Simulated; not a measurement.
## TiGa (P4/mmm): coupling and resistivity against added charge

How do λ and ρ of TiGa (P4/mmm) move with the band filling? The first relaxation steps of the session are not shown, so no cell shown is the starting entry, unless a step says so.

Main program and level: unnamed code; DFT PBEsol, scalar-relativistic, plane waves, PAW; PAW set soft_1.

This is a report of a sequence of runs, with most program output left out.

## Step 1: The cell after earlier relaxation steps

The structure is tetragonal, space group P4/mmm (No. 123). Conventional cell: a = 2.773 Å, b = 2.773 Å, c = 3.928 Å, α = 90.00°, β = 90.00°, γ = 90.00°. Nearest to Ti lie 4 Ti at 2.77 Å and 8 Ga at 2.78 Å. Nearest to Ga lie 4 Ga at 2.77 Å and 8 Ti at 2.78 Å. Farther neighbours are not listed.

## Step 2: Tight relaxation

Phonons are second derivatives about the minimum, so the remaining forces must be small: the thresholds are tightened. Earlier relaxation steps are not shown.

input.yaml reads:

```yaml
crystal:
  lattice:
    - [2.7729961639, 0.0, 0.0]
    - [0.0, 2.7729961639, 0.0]
    - [0.0, 0.0, 3.9277915857]
  atoms:
    - { symbol: Ti, position: [0.5, 0.5, 0.5] }
    - { symbol: Ga, position: [0.0, 0.0, 0.0] }
kpoints:
  mp_grid: { grid: [10, 10, 8] }
hamiltonian:
  xc: pbesol
  pseudopotentials: { kind: paw, paw: { folder: soft_1 }, xc_functional: pbe }
scf:
  occupations: { method: methfessel_paxton, width: 0.2 }
output:
  forces: true
  stress: true
  eigenvalues: true
relax:
  adjacent_minimum: "off"
  f_tol: 0.001
  max_steps: 60
  cell: { stress_tol: 0.01 }
```

Command:

```
> dft run input.yaml --threads 4 --pin off --max-ram 12288MiB --backend cpu --events-out ev --progress --plain --runs-dir out
```

Elapsed: 2.4 s, on 4 threads of Arm Neoverse V2, shared host; peak memory 0.44 GiB.

Little changed from the start: no atom moved by 0.005 Å and no cell edge by 0.1 %.

This step gave:

| Item | Value |
| --- | --- |
| pressure | 0.006117 GPa |
| volume per atom | 15.10 Å³/atom |
| metallic on mesh | yes |
| gap on the k-mesh | 0 eV |

The largest force is now zero by symmetry and the largest stress component 0.0062 GPa, small enough for phonons.

## Step 3: Resistivity: q 3×3×2, k 9×9×6, scattering 12×12×8

Phonons, couplings and the Boltzmann equation in one run.

input.yaml reads:

```yaml
crystal:
  lattice:
    - [2.7728167024, 0.0, 0.0]
    - [0.0, 2.7728167024, 0.0]
    - [0.0, 0.0, 3.9276135018]
  atoms:
    - { symbol: Ti, position: [0.5, 0.5, 0.5] }
    - { symbol: Ga, position: [0.0, 0.0, 0.0] }
kpoints:
  mp_grid: { grid: [9, 9, 6] }
hamiltonian:
  xc: pbesol
  pseudopotentials: { kind: paw, paw: { folder: soft_1 }, xc_functional: pbe }
scf:
  occupations: { method: methfessel_paxton, width: 0.2 }
output:
  eigenvalues: true
phonons:
  method: dfpt
  qmesh: [3, 3, 2]
  temperatures: { t_max: 1000, t_step: 50 }
  qpath:
    path:
      - [[0.0, 0.0, 0.0], [0.0, 0.5, 0.0], [0.5, 0.5, 0.0], [0.0, 0.0, 0.0], [0.0, 0.0, 0.5], [0.0, 0.5, 0.5], [0.5, 0.5, 0.5], [0.0, 0.0, 0.5]]
      - [[0.0, 0.5, 0.0], [0.0, 0.5, 0.5]]
      - [[0.5, 0.5, 0.0], [0.5, 0.5, 0.5]]
    npoints: 10
  electrical_resistivity:
    mesh: [12, 12, 8]
    temperatures: [20.0, 50.0, 77.0, 100.0, 150.0, 200.0, 300.0, 400.0, 600.0, 800.0]
```

Elapsed: 2 min, on 4 threads; peak memory 1.6 GiB; 7.6 min of CPU time.

This step gave:

| Quantity | Value |
| --- | --- |
| zero point energy | 0.07192 eV/cell |
| share of imaginary modes in the plain interpolation between solved wavevectors | 0 |
| highest frequency, solved or plainly interpolated | 317.9 cm⁻¹ |
| Debye temperature (second moment) | 377 K |
| resistivity at 300 K | 21 μΩ cm, mean of the axes |
| coupling constant λ | 0.338 |
| density of states at the Fermi level | 0.6579 states/eV a spin and cell |
| log mean phonon energy ħω_log | 19.68 meV |
| transport coupling constant λ_tr | 0.3172, 0.3172, 0.6179 (xx, yy, zz) |
| Drude plasma energy | 5.209, 5.209, 3.893 eV (xx, yy, zz) |
| resistivity times mean free path | 8.688, 8.688, 14.33 × 10⁻¹⁶ Ω m² (xx, yy, zz) |
| second-moment phonon energy ħω₂ | 23.34 meV, from the broadened α²F curve |
| coupling λ by branch | 0.121, 0.0305, 0.0349, 0.0641, 0.0535, 0.0341 (branches by rank of frequency) |

Solved on the 3×3×2 mesh alone; all other wavevectors are interpolated. The phonon branches at the labelled points (cm⁻¹):

| point | branch 1 | branch 2 | branch 3 | branch 4 | branch 5 | branch 6 |
| --- | --- | --- | --- | --- | --- | --- |
| Γ | 0 | 0 | 0 | 201 | 201 | 266 |
| halfway | 79 | 120 | 145 | 185 | 248 | 264 |
| X | 139 | 145 | 191 | 196 | 245 | 293 |
| halfway | 156 | 173 | 190 | 255 | 263 | 306 |
| M | 171 | 171 | 189 | 279 | 318 | 318 |
| halfway | 129 | 154 | 168 | 234 | 261 | 266 |
| Γ | 0 | 0 | 0 | 201 | 201 | 266 |
| halfway | 85 | 85 | 100 | 194 | 194 | 244 |
| Z | 131 | 131 | 176 | 177 | 177 | 191 |
| halfway | 97 | 134 | 160 | 167 | 222 | 252 |
| R | 84 | 137 | 155 | 157 | 250 | 292 |
| halfway | 109 | 167 | 178 | 236 | 237 | 293 |
| A | 168 | 191 | 192 | 192 | 297 | 297 |
| halfway | 94 | 156 | 168 | 223 | 230 | 259 |
| Z | 131 | 131 | 176 | 177 | 177 | 191 |
| jump to X | 139 | 145 | 191 | 196 | 245 | 293 |
| halfway | 138 | 147 | 150 | 175 | 250 | 292 |
| R | 84 | 137 | 155 | 157 | 250 | 292 |
| jump to M | 171 | 171 | 189 | 279 | 318 | 318 |
| halfway | 181 | 181 | 190 | 231 | 308 | 308 |
| A | 168 | 191 | 192 | 192 | 297 | 297 |

The Eliashberg function α²F by phonon energy; read off at these points:

| phonon energy (meV) | α²F | α²F tr |
| --- | --- | --- |
| 2.0 | 0 | 0 |
| 3.0 | 1.8e-4 | 1.0e-4 |
| 4.0 | 7.7e-4 | 3.9e-4 |
| 5.0 | 0.00190 | 9.0e-4 |
| 6.0 | 0.00364 | 0.00194 |
| 7.0 | 0.00541 | 0.00361 |
| 8.0 | 0.00766 | 0.00601 |
| 9.0 | 0.0166 | 0.0188 |
| 10.0 | 0.0985 | 0.154 |
| 11.0 | 0.114 | 0.178 |
| 12.0 | 0.0882 | 0.129 |
| 13.0 | 0.0853 | 0.116 |
| 14.0 | 0.0807 | 0.103 |
| 15.0 | 0.0794 | 0.0953 |
| 16.0 | 0.0875 | 0.0994 |
| 17.0 | 0.0936 | 0.110 |
| 18.0 | 0.0881 | 0.104 |
| 19.0 | 0.132 | 0.149 |
| 19.9 | 0.188 | 0.194 |
| 20.0 | 0.182 | 0.190 |
| 21.0 | 0.151 | 0.154 |
| 22.0 | 0.102 | 0.123 |
| 23.0 | 0.124 | 0.154 |
| 23.4 | 0.128 | 0.157 |
| 24.0 | 0.0833 | 0.0967 |
| 25.0 | 0.0876 | 0.108 |
| 26.0 | 0.108 | 0.132 |
| 27.0 | 0.130 | 0.165 |
| 28.0 | 0.187 | 0.242 |
| 29.0 | 0.219 | 0.281 |
| 30.0 | 0.138 | 0.175 |
| 31.0 | 0.158 | 0.195 |
| 32.0 | 0.192 | 0.229 |
| 33.0 | 0.272 | 0.307 |
| 34.0 | 0.150 | 0.181 |
| 35.0 | 0.120 | 0.134 |
| 36.0 | 0.128 | 0.139 |
| 36.3 | 0.148 | 0.166 |
| 37.0 | 0.0963 | 0.108 |
| 38.0 | 0.0367 | 0.0395 |
| 39.0 | 0.0186 | 0.0186 |
| 40.0 | 0.00870 | 0.00765 |
| 41.0 | 9.7e-4 | 7.8e-4 |

Resistivity, by row:

| T (K) | ρ_xx (μΩ cm) | ρ_yy | ρ_zz | ρ by Ziman's lowest order, mean | ρ by relaxation times, mean | within 2 % of the coarser mesh |
| --- | --- | --- | --- | --- | --- | --- |
| 20 | 0.006885 | 0.006885 | 0.01795 | 0.04959 | 0.01455 | no |
| 50 | 0.3418 | 0.3418 | 1.177 | 1.252 | 0.5991 | no |
| 77 | 1.214 | 1.214 | 4.24 | 3.345 | 1.999 | no |
| 100 | 2.256 | 2.256 | 7.692 | 5.464 | 3.591 | no |
| 150 | 4.845 | 4.845 | 15.78 | 10.29 | 7.413 | no |
| 200 | 7.44 | 7.44 | 23.59 | 15.03 | 11.19 | no |
| 300 | 12.4 | 12.4 | 38.2 | 24.11 | 18.35 | no |
| 400 | 17.2 | 17.2 | 51.98 | 32.84 | 25.22 | no |
| 600 | 26.73 | 26.73 | 77.9 | 49.68 | 38.59 | no |
| 800 | 36.27 | 36.27 | 101.7 | 65.78 | 51.55 | no |

Some points of the scattering mesh along the symmetry lines, up to three branches each (those of largest λ), at most 39 rows; the frequencies are those of the scattering step, which can differ from the solved and plainly interpolated ones; single rows converge slowly. Mode couplings:

| q1 | q2 | q3 | branch | ħω (meV) | λ_q | half width (meV) |
| --- | --- | --- | --- | --- | --- | --- |
| 0 | 0.5 | 0 | 2 | 19.04 | 0.0896 | 0.0672 |
| 0 | 0.5 | 0 | 3 | 23.06 | 0.0843 | 0.0927 |
| 0 | 0.5 | 0 | 6 | 35.63 | 0.136 | 0.356 |
| 0.4167 | 0.5 | 0 | 1 | 21.15 | 0.0177 | 0.0163 |
| 0.4167 | 0.5 | 0 | 5 | 40.06 | 0.0235 | 0.078 |
| 0.4167 | 0.5 | 0 | 6 | 40.69 | 0.0216 | 0.074 |
| 0.0833 | 0.0833 | 0 | 1 | 5.76 | 0.122 | 0.0084 |
| 0.0833 | 0.0833 | 0 | 3 | 9.16 | 0.107 | 0.0185 |
| 0.0833 | 0.0833 | 0 | 4 | 24.23 | 0.0557 | 0.0676 |
| 0 | 0 | 0.5 | 3 | 20.9 | 0.438 | 0.396 |
| 0 | 0 | 0.5 | 4 | 21.49 | 0.0366 | 0.035 |
| 0 | 0 | 0.5 | 5 | 21.49 | 0.0366 | 0.035 |
| 0 | 0.5 | 0.5 | 1 | 12.01 | 0.142 | 0.0424 |
| 0 | 0.5 | 0.5 | 3 | 19.63 | 0.0632 | 0.0504 |
| 0 | 0.5 | 0.5 | 5 | 34.24 | 0.0727 | 0.176 |
| 0.4167 | 0.5 | 0.5 | 1 | 19.47 | 0.276 | 0.216 |
| 0.4167 | 0.5 | 0.5 | 2 | 22.47 | 0.0353 | 0.0368 |
| 0.4167 | 0.5 | 0.5 | 4 | 24.73 | 0.222 | 0.281 |
| 0.0833 | 0.0833 | 0.5 | 1 | 13.01 | 0.246 | 0.0861 |
| 0.0833 | 0.0833 | 0.5 | 3 | 18.58 | 0.0575 | 0.041 |
| 0.0833 | 0.0833 | 0.5 | 5 | 23.49 | 0.18 | 0.206 |
| 0 | 0.5 | 0.375 | 1 | 13.87 | 0.105 | 0.0416 |
| 0 | 0.5 | 0.375 | 3 | 19.33 | 0.0749 | 0.0579 |
| 0 | 0.5 | 0.375 | 5 | 34.18 | 0.0584 | 0.141 |
| 0.5 | 0.5 | 0.5 | 1 | 21.7 | 0.451 | 0.439 |
| 0.5 | 0.5 | 0.5 | 2 | 21.93 | 0.0615 | 0.0611 |
| 0.5 | 0.5 | 0.5 | 3 | 21.93 | 0.0615 | 0.0611 |

Largest shares of lambda; single rows converge slowly. Strongest modes:

| q1 | q2 | q3 | star | branch | ħω (meV) | λ_q | half width (meV) |
| --- | --- | --- | --- | --- | --- | --- | --- |
| 0.1667 | 0.25 | -0.5 | 8 | 1 | 9.075 | 0.7247 | 0.1234 |
| 0.08333 | 0.25 | -0.5 | 8 | 1 | 9.294 | 0.6729 | 0.1201 |
| 0.1667 | 0.25 | 0.375 | 16 | 1 | 11.08 | 0.2629 | 0.06673 |
| 0.1667 | 0.3333 | -0.5 | 8 | 1 | 10.74 | 0.4745 | 0.1131 |
| 0.25 | 0.3333 | -0.5 | 8 | 1 | 12.08 | 0.4717 | 0.1422 |
| 0.08333 | 0.1667 | 0.375 | 16 | 1 | 10.34 | 0.2258 | 0.04987 |
| 0.08333 | 0.1667 | -0.5 | 8 | 1 | 10.63 | 0.4472 | 0.1045 |
| 0.25 | 0.3333 | 0.375 | 16 | 1 | 14.35 | 0.1928 | 0.08206 |

300 K. Cumulative share of the conductivity against mean free path:

| mean free path (nm) | along x | along z |
| --- | --- | --- |
| 2.00 | 0.00274 | 0.0406 |
| 2.24 | 0.00430 | 0.0795 |
| 2.51 | 0.00520 | 0.104 |
| 2.82 | 0.0106 | 0.122 |
| 3.16 | 0.0294 | 0.175 |
| 3.55 | 0.0503 | 0.216 |
| 3.98 | 0.0773 | 0.297 |
| 4.47 | 0.109 | 0.388 |
| 5.01 | 0.128 | 0.433 |
| 5.62 | 0.171 | 0.553 |
| 6.31 | 0.261 | 0.680 |
| 7.08 | 0.393 | 0.812 |
| 7.94 | 0.575 | 0.934 |
| 8.91 | 0.721 | 0.974 |
| 10 | 0.864 | 0.988 |
| 11.2 | 0.928 | 0.995 |
| 12.6 | 0.983 | 1 |

Resistivity by mesh:

| mesh | T (K) | mean rho (μΩ cm) |
| --- | --- | --- |
| 12x12x8 | 20 | 0.01057 |
| 12x12x8 | 300 | 21 |
| 12x12x8 | 800 | 58.08 |
| 6x6x4 | 20 | 0.006869 |
| 6x6x4 | 300 | 19.2 |
| 6x6x4 | 800 | 55.65 |

Harmonic mean-square displacement, third of the trace. U eq, by row:

| T (K) | Ti1 U_eq (Å²) | Ga2 U_eq (Å²) |
| --- | --- | --- |
| 0 | 0.0018 | 0.00161 |
| 100 | 0.00233 | 0.00225 |
| 300 | 0.00508 | 0.00536 |
| 600 | 0.00975 | 0.01043 |

Harmonic. Thermo, by row:

| T (K) | F_vib (meV/atom) | S (J/mol-atom/K) | C_V (J/mol-atom/K) |
| --- | --- | --- | --- |
| 0 | 35.96 | 0 | 0 |
| 50 | 35.76 | 1.612 | 4.572 |
| 100 | 33.41 | 7.831 | 13.8 |
| 150 | 27.6 | 14.47 | 18.69 |
| 200 | 18.57 | 20.21 | 21.07 |
| 250 | 6.8 | 25.07 | 22.35 |
| 300 | -7.29 | 29.21 | 23.09 |
| 350 | -23.38 | 32.81 | 23.56 |
| 400 | -41.22 | 35.98 | 23.87 |
| 450 | -60.61 | 38.8 | 24.09 |
| 500 | -81.39 | 41.35 | 24.25 |
| 550 | -103.4 | 43.67 | 24.37 |
| 600 | -126.6 | 45.79 | 24.46 |
| 650 | -150.8 | 47.75 | 24.53 |
| 700 | -176.1 | 49.57 | 24.59 |
| 750 | -202.2 | 51.27 | 24.63 |
| 800 | -229.2 | 52.86 | 24.67 |
| 850 | -257 | 54.36 | 24.7 |
| 900 | -285.5 | 55.77 | 24.73 |
| 950 | -314.8 | 57.11 | 24.75 |
| 1000 | -344.7 | 58.38 | 24.77 |

By its own test the run is not converged in the mesh. λ = 0.338 and 21 μΩ cm at 300 K. The run's own test puts 9 % between its two finest meshes on the component of the resistivity at 300 K that moves most, so it is not converged. By the run's own test λ moves by 16 % between its two finest scattering meshes.

## Step 4: Coupling and resistivity: 0.2 holes added a cell on a uniform background

Added charge moves the Fermi level through the bands.

input.yaml, as its differences from that of step 3:

```diff
@@ -8,2 +8,3 @@
     - { symbol: Ga, position: [0.0, 0.0, 0.0] }
+total_charge: 0.2
 kpoints:
```

Wall time 1.9 min (4 threads); peak memory 1.5 GiB.

This step gave:

```
zero point energy                                 : 0.07124 eV/cell
highest frequency, solved or plainly interpolated : 320 cm⁻¹
Debye temperature (second moment)                 : 373 K
resistivity at 300 K                              : 25.96 μΩ cm, mean of the axes
coupling constant λ                               : 0.3641
density of states at the Fermi level              : 0.8071 states/eV a spin and cell
log mean phonon energy ħω_log                     : 20.04 meV
transport coupling constant λ_tr                  : 0.3666, 0.3666, 0.6293 (xx, yy, zz)
Drude plasma energy                               : 4.98, 4.98, 3.649 eV (xx, yy, zz)
resistivity times mean free path                  : 8.247, 8.247, 14.93 × 10⁻¹⁶ Ω m² (xx, yy, zz)
second-moment phonon energy ħω₂                   : 23.72 meV, from the broadened α²F curve
coupling λ by branch                              : 0.115, 0.0373, 0.039, 0.0695, 0.0634, 0.0399 (branches by rank of frequency)
```

Some points of the scattering mesh along the symmetry lines, up to three branches each (those of largest λ), at most 39 rows; the frequencies are those of the scattering step, which can differ from the solved and plainly interpolated ones; single rows converge slowly. Mode couplings:

| q1 | q2 | q3 | branch | ħω (meV) | λ_q | half width (meV) |
| --- | --- | --- | --- | --- | --- | --- |
| 0 | 0.5 | 0 | 2 | 20.66 | 0.0784 | 0.0849 |
| 0 | 0.5 | 0 | 4 | 23.23 | 0.102 | 0.14 |
| 0 | 0.5 | 0 | 6 | 35.34 | 0.143 | 0.452 |
| 0.4167 | 0.5 | 0 | 1 | 20.91 | 0.0482 | 0.0534 |
| 0.4167 | 0.5 | 0 | 2 | 21.2 | 0.0267 | 0.0304 |
| 0.4167 | 0.5 | 0 | 5 | 39.78 | 0.0459 | 0.184 |
| 0.0833 | 0.0833 | 0 | 1 | 5.04 | 0.243 | 0.0156 |
| 0.0833 | 0.0833 | 0 | 3 | 9.22 | 0.2 | 0.043 |
| 0.0833 | 0.0833 | 0 | 4 | 24.62 | 0.104 | 0.159 |
| 0 | 0 | 0.5 | 3 | 22.47 | 0.00284 | 0.00363 |
| 0 | 0 | 0.5 | 5 | 23.8 | 0.128 | 0.184 |
| 0 | 0 | 0.5 | 6 | 24 | 0.00967 | 0.0141 |
| 0 | 0.5 | 0.5 | 1 | 12.24 | 0.102 | 0.0388 |
| 0 | 0.5 | 0.5 | 4 | 20.38 | 0.103 | 0.108 |
| 0 | 0.5 | 0.5 | 5 | 34.37 | 0.0524 | 0.157 |
| 0.4167 | 0.5 | 0.5 | 1 | 21.01 | 0.0812 | 0.0908 |
| 0.4167 | 0.5 | 0.5 | 2 | 22.64 | 0.0445 | 0.0579 |
| 0.4167 | 0.5 | 0.5 | 4 | 25.96 | 0.18 | 0.308 |
| 0.0833 | 0.0833 | 0.5 | 1 | 14.38 | 0.0473 | 0.0248 |
| 0.0833 | 0.0833 | 0.5 | 3 | 19.13 | 0.0302 | 0.028 |
| 0.0833 | 0.0833 | 0.5 | 5 | 25.08 | 0.0947 | 0.151 |
| 0 | 0.5 | 0.375 | 1 | 13.89 | 0.0967 | 0.0473 |
| 0 | 0.5 | 0.375 | 3 | 20.16 | 0.109 | 0.112 |
| 0 | 0.5 | 0.375 | 5 | 33.91 | 0.0486 | 0.142 |
| 0.5 | 0.5 | 0.5 | 1 | 22.53 | 0.0468 | 0.0603 |
| 0.5 | 0.5 | 0.5 | 2 | 22.53 | 0.0468 | 0.0603 |
| 0.5 | 0.5 | 0.5 | 3 | 24.42 | 0.182 | 0.274 |

The run reports squared frequencies that differ by up to 29 % between the solve mesh and the fine mesh. By its own test the run is not converged in the mesh. λ = 0.364 and 26.0 μΩ cm at 300 K, against 0.338 and 21 in the neutral cell (+7.7 % and +23.6 %). The run's own test puts 11 % between its two finest meshes on the component of the resistivity at 300 K that moves most.

## Step 5: Resistivity: 0.2 electrons added a cell on a uniform background

input.yaml, as its differences from that of step 4:

```diff
@@ -8,3 +8,3 @@
     - { symbol: Ga, position: [0.0, 0.0, 0.0] }
-total_charge: 0.2
+total_charge: -0.2
 kpoints:
```

The job ended after 2.1 min (4 threads; peak memory 1.8 GiB).

This step gave:

```
zero point energy                                 : 0.07240 eV/cell
highest frequency, solved or plainly interpolated : 319.6 cm⁻¹
Debye temperature (second moment)                 : 381 K
resistivity at 300 K                              : 17.35 μΩ cm, mean of the axes
coupling constant λ                               : 0.356
density of states at the Fermi level              : 0.6189 states/eV a spin and cell
log mean phonon energy ħω_log                     : 19.21 meV
transport coupling constant λ_tr                  : 0.3255, 0.3255, 0.6005 (xx, yy, zz)
Drude plasma energy                               : 5.474, 5.474, 4.464 eV (xx, yy, zz)
resistivity times mean free path                  : 8.598, 8.598, 12.43 × 10⁻¹⁶ Ω m² (xx, yy, zz)
second-moment phonon energy ħω₂                   : 22.91 meV, from the broadened α²F curve
coupling λ by branch                              : 0.137, 0.0309, 0.0371, 0.0653, 0.0542, 0.0318 (branches by rank of frequency)
```

Some points of the scattering mesh along the symmetry lines, up to three branches each (those of largest λ), at most 39 rows; the frequencies are those of the scattering step, which can differ from the solved and plainly interpolated ones; single rows converge slowly. Mode couplings:

| q1 | q2 | q3 | branch | ħω (meV) | λ_q | half width (meV) |
| --- | --- | --- | --- | --- | --- | --- |
| 0 | 0.5 | 0 | 2 | 16.96 | 0.145 | 0.0809 |
| 0 | 0.5 | 0 | 3 | 23.03 | 0.0933 | 0.0962 |
| 0 | 0.5 | 0 | 6 | 35.52 | 0.157 | 0.386 |
| 0.4167 | 0.5 | 0 | 1 | 21.26 | 0.0086 | 0.00755 |
| 0.4167 | 0.5 | 0 | 5 | 39.74 | 0.0301 | 0.0925 |
| 0.4167 | 0.5 | 0 | 6 | 40.23 | 0.0223 | 0.0701 |
| 0.0833 | 0.0833 | 0 | 1 | 5.99 | 0.0537 | 0.00374 |
| 0.0833 | 0.0833 | 0 | 3 | 9.15 | 0.105 | 0.017 |
| 0.0833 | 0.0833 | 0 | 4 | 23.88 | 0.0493 | 0.0547 |
| 0 | 0 | 0.5 | 3 | 17.93 | 0.956 | 0.598 |
| 0 | 0 | 0.5 | 4 | 20.32 | 0.0692 | 0.0556 |
| 0 | 0 | 0.5 | 5 | 20.32 | 0.0692 | 0.0556 |
| 0 | 0.5 | 0.5 | 1 | 12.08 | 0.158 | 0.0447 |
| 0 | 0.5 | 0.5 | 3 | 19.13 | 0.0769 | 0.0547 |
| 0 | 0.5 | 0.5 | 5 | 33.73 | 0.0892 | 0.197 |
| 0.4167 | 0.5 | 0.5 | 1 | 16.88 | 0.712 | 0.394 |
| 0.4167 | 0.5 | 0.5 | 2 | 22.12 | 0.0475 | 0.0452 |
| 0.4167 | 0.5 | 0.5 | 4 | 24.21 | 0.208 | 0.237 |
| 0.0833 | 0.0833 | 0.5 | 1 | 11.75 | 0.682 | 0.183 |
| 0.0833 | 0.0833 | 0.5 | 3 | 18.29 | 0.0767 | 0.0498 |
| 0.0833 | 0.0833 | 0.5 | 5 | 22.49 | 0.294 | 0.289 |
| 0 | 0.5 | 0.375 | 1 | 14.15 | 0.0832 | 0.0324 |
| 0 | 0.5 | 0.375 | 3 | 18.9 | 0.0762 | 0.0529 |
| 0 | 0.5 | 0.375 | 5 | 34.15 | 0.0565 | 0.128 |
| 0.5 | 0.5 | 0.5 | 1 | 19.15 | 0.814 | 0.581 |
| 0.5 | 0.5 | 0.5 | 2 | 21.74 | 0.0803 | 0.0737 |
| 0.5 | 0.5 | 0.5 | 3 | 21.74 | 0.0803 | 0.0737 |

The run reports squared frequencies that differ by up to 35 % between the solve mesh and the fine mesh. By its own test the run is not converged in the mesh. λ = 0.356 and 17.4 μΩ cm at 300 K, against 0.338 and 21 in the neutral cell (+5.3 % and -17.4 %). The run's own test puts 16 % between its two finest meshes on the component of the resistivity at 300 K that moves most. By the run's own test λ moves by 10 % between its two finest scattering meshes.

## Step 6: Electron–phonon run: 0.4 holes added a cell on a uniform background

input.yaml, as its differences from that of step 5:

```diff
@@ -8,3 +8,3 @@
     - { symbol: Ga, position: [0.0, 0.0, 0.0] }
-total_charge: -0.2
+total_charge: 0.4
 kpoints:
```

Wall time 1.9 min (4 threads); peak memory 1.5 GiB; 7.2 min of CPU time.

Numbers from this step:

* zero point energy: 0.07117 eV/cell
* highest frequency, solved or plainly interpolated: 318.2 cm⁻¹
* Debye temperature (second moment): 371 K
* resistivity at 300 K: 28.38 μΩ cm, mean of the axes
* coupling constant λ: 0.3696
* density of states at the Fermi level: 0.9142 states/eV a spin and cell
* log mean phonon energy ħω_log: 20.06 meV
* transport coupling constant λ_tr: 0.3965, 0.3965, 0.5933 (xx, yy, zz)
* Drude plasma energy: 4.874, 4.874, 3.452 eV (xx, yy, zz)
* resistivity times mean free path: 8.073, 8.073, 14.57 × 10⁻¹⁶ Ω m² (xx, yy, zz)
* second-moment phonon energy ħω₂: 23.85 meV, from the broadened α²F curve
* coupling λ by branch: 0.115, 0.0377, 0.0366, 0.065, 0.0707, 0.0443 (branches by rank of frequency)

The Eliashberg function α²F has structure finer than the step of the table below, so its rows give means over 1 meV, whole bins alone (the curve runs from 0.16 to 40.7 meV). Peaks (meV: height): α²F 21.2: 0.166, 30.8: 0.378, 35.9: 0.223; α²F tr 12.6: 0.178, 19.9: 0.178, 30.8: 0.516, 35.9: 0.317.

Table of Eliashberg function α²F by phonon energy; means over each step:

| phonon energy (meV) | α²F | α²F tr |
| --- | --- | --- |
| 1 | 0 | 0 |
| 2 | 9.1e-5 | 6.4e-5 |
| 3 | 5.1e-4 | 2.8e-4 |
| 4 | 0.00303 | 0.00162 |
| 5 | 0.00624 | 0.00371 |
| 6 | 0.00964 | 0.00668 |
| 7 | 0.0148 | 0.0121 |
| 8 | 0.0241 | 0.0250 |
| 9 | 0.0357 | 0.0436 |
| 10 | 0.0416 | 0.0547 |
| 11 | 0.0567 | 0.0821 |
| 12 | 0.100 | 0.154 |
| 13 | 0.102 | 0.149 |
| 14 | 0.0925 | 0.126 |
| 15 | 0.0879 | 0.113 |
| 16 | 0.0880 | 0.108 |
| 17 | 0.0999 | 0.122 |
| 18 | 0.0944 | 0.114 |
| 19 | 0.125 | 0.148 |
| 20 | 0.151 | 0.176 |
| 21 | 0.158 | 0.167 |
| 22 | 0.110 | 0.119 |
| 23 | 0.0722 | 0.0810 |
| 24 | 0.0915 | 0.106 |
| 25 | 0.0941 | 0.103 |
| 26 | 0.106 | 0.124 |
| 27 | 0.157 | 0.193 |
| 28 | 0.263 | 0.325 |
| 29 | 0.354 | 0.442 |
| 30 | 0.357 | 0.473 |
| 31 | 0.361 | 0.495 |
| 32 | 0.229 | 0.301 |
| 33 | 0.111 | 0.141 |
| 34 | 0.0944 | 0.114 |
| 35 | 0.135 | 0.183 |
| 36 | 0.172 | 0.239 |
| 37 | 0.0597 | 0.0753 |
| 38 | 0.0313 | 0.0355 |
| 39 | 0.0179 | 0.0188 |
| 40 | 0.00699 | 0.00604 |

By its own test the run is not converged in the mesh. λ = 0.370 and 28.4 μΩ cm at 300 K, against 0.338 and 21 in the neutral cell (+9.3 % and +35.1 %). The run's own test puts 16 % between its two finest meshes on the component of the resistivity at 300 K that moves most. By the run's own test λ moves by 12 % between its two finest scattering meshes.

[end of part 1 of 2]

[Logs are printed without paths, hosts, clocks, repeated set-up lines and the standing remarks that a program may print on its own settings, such as how far it seeks lower states.]

[Hosts, paths, dates, database ids (printed as entryN), source tags and the programs' standing remarks are cut or masked in the printed files.]
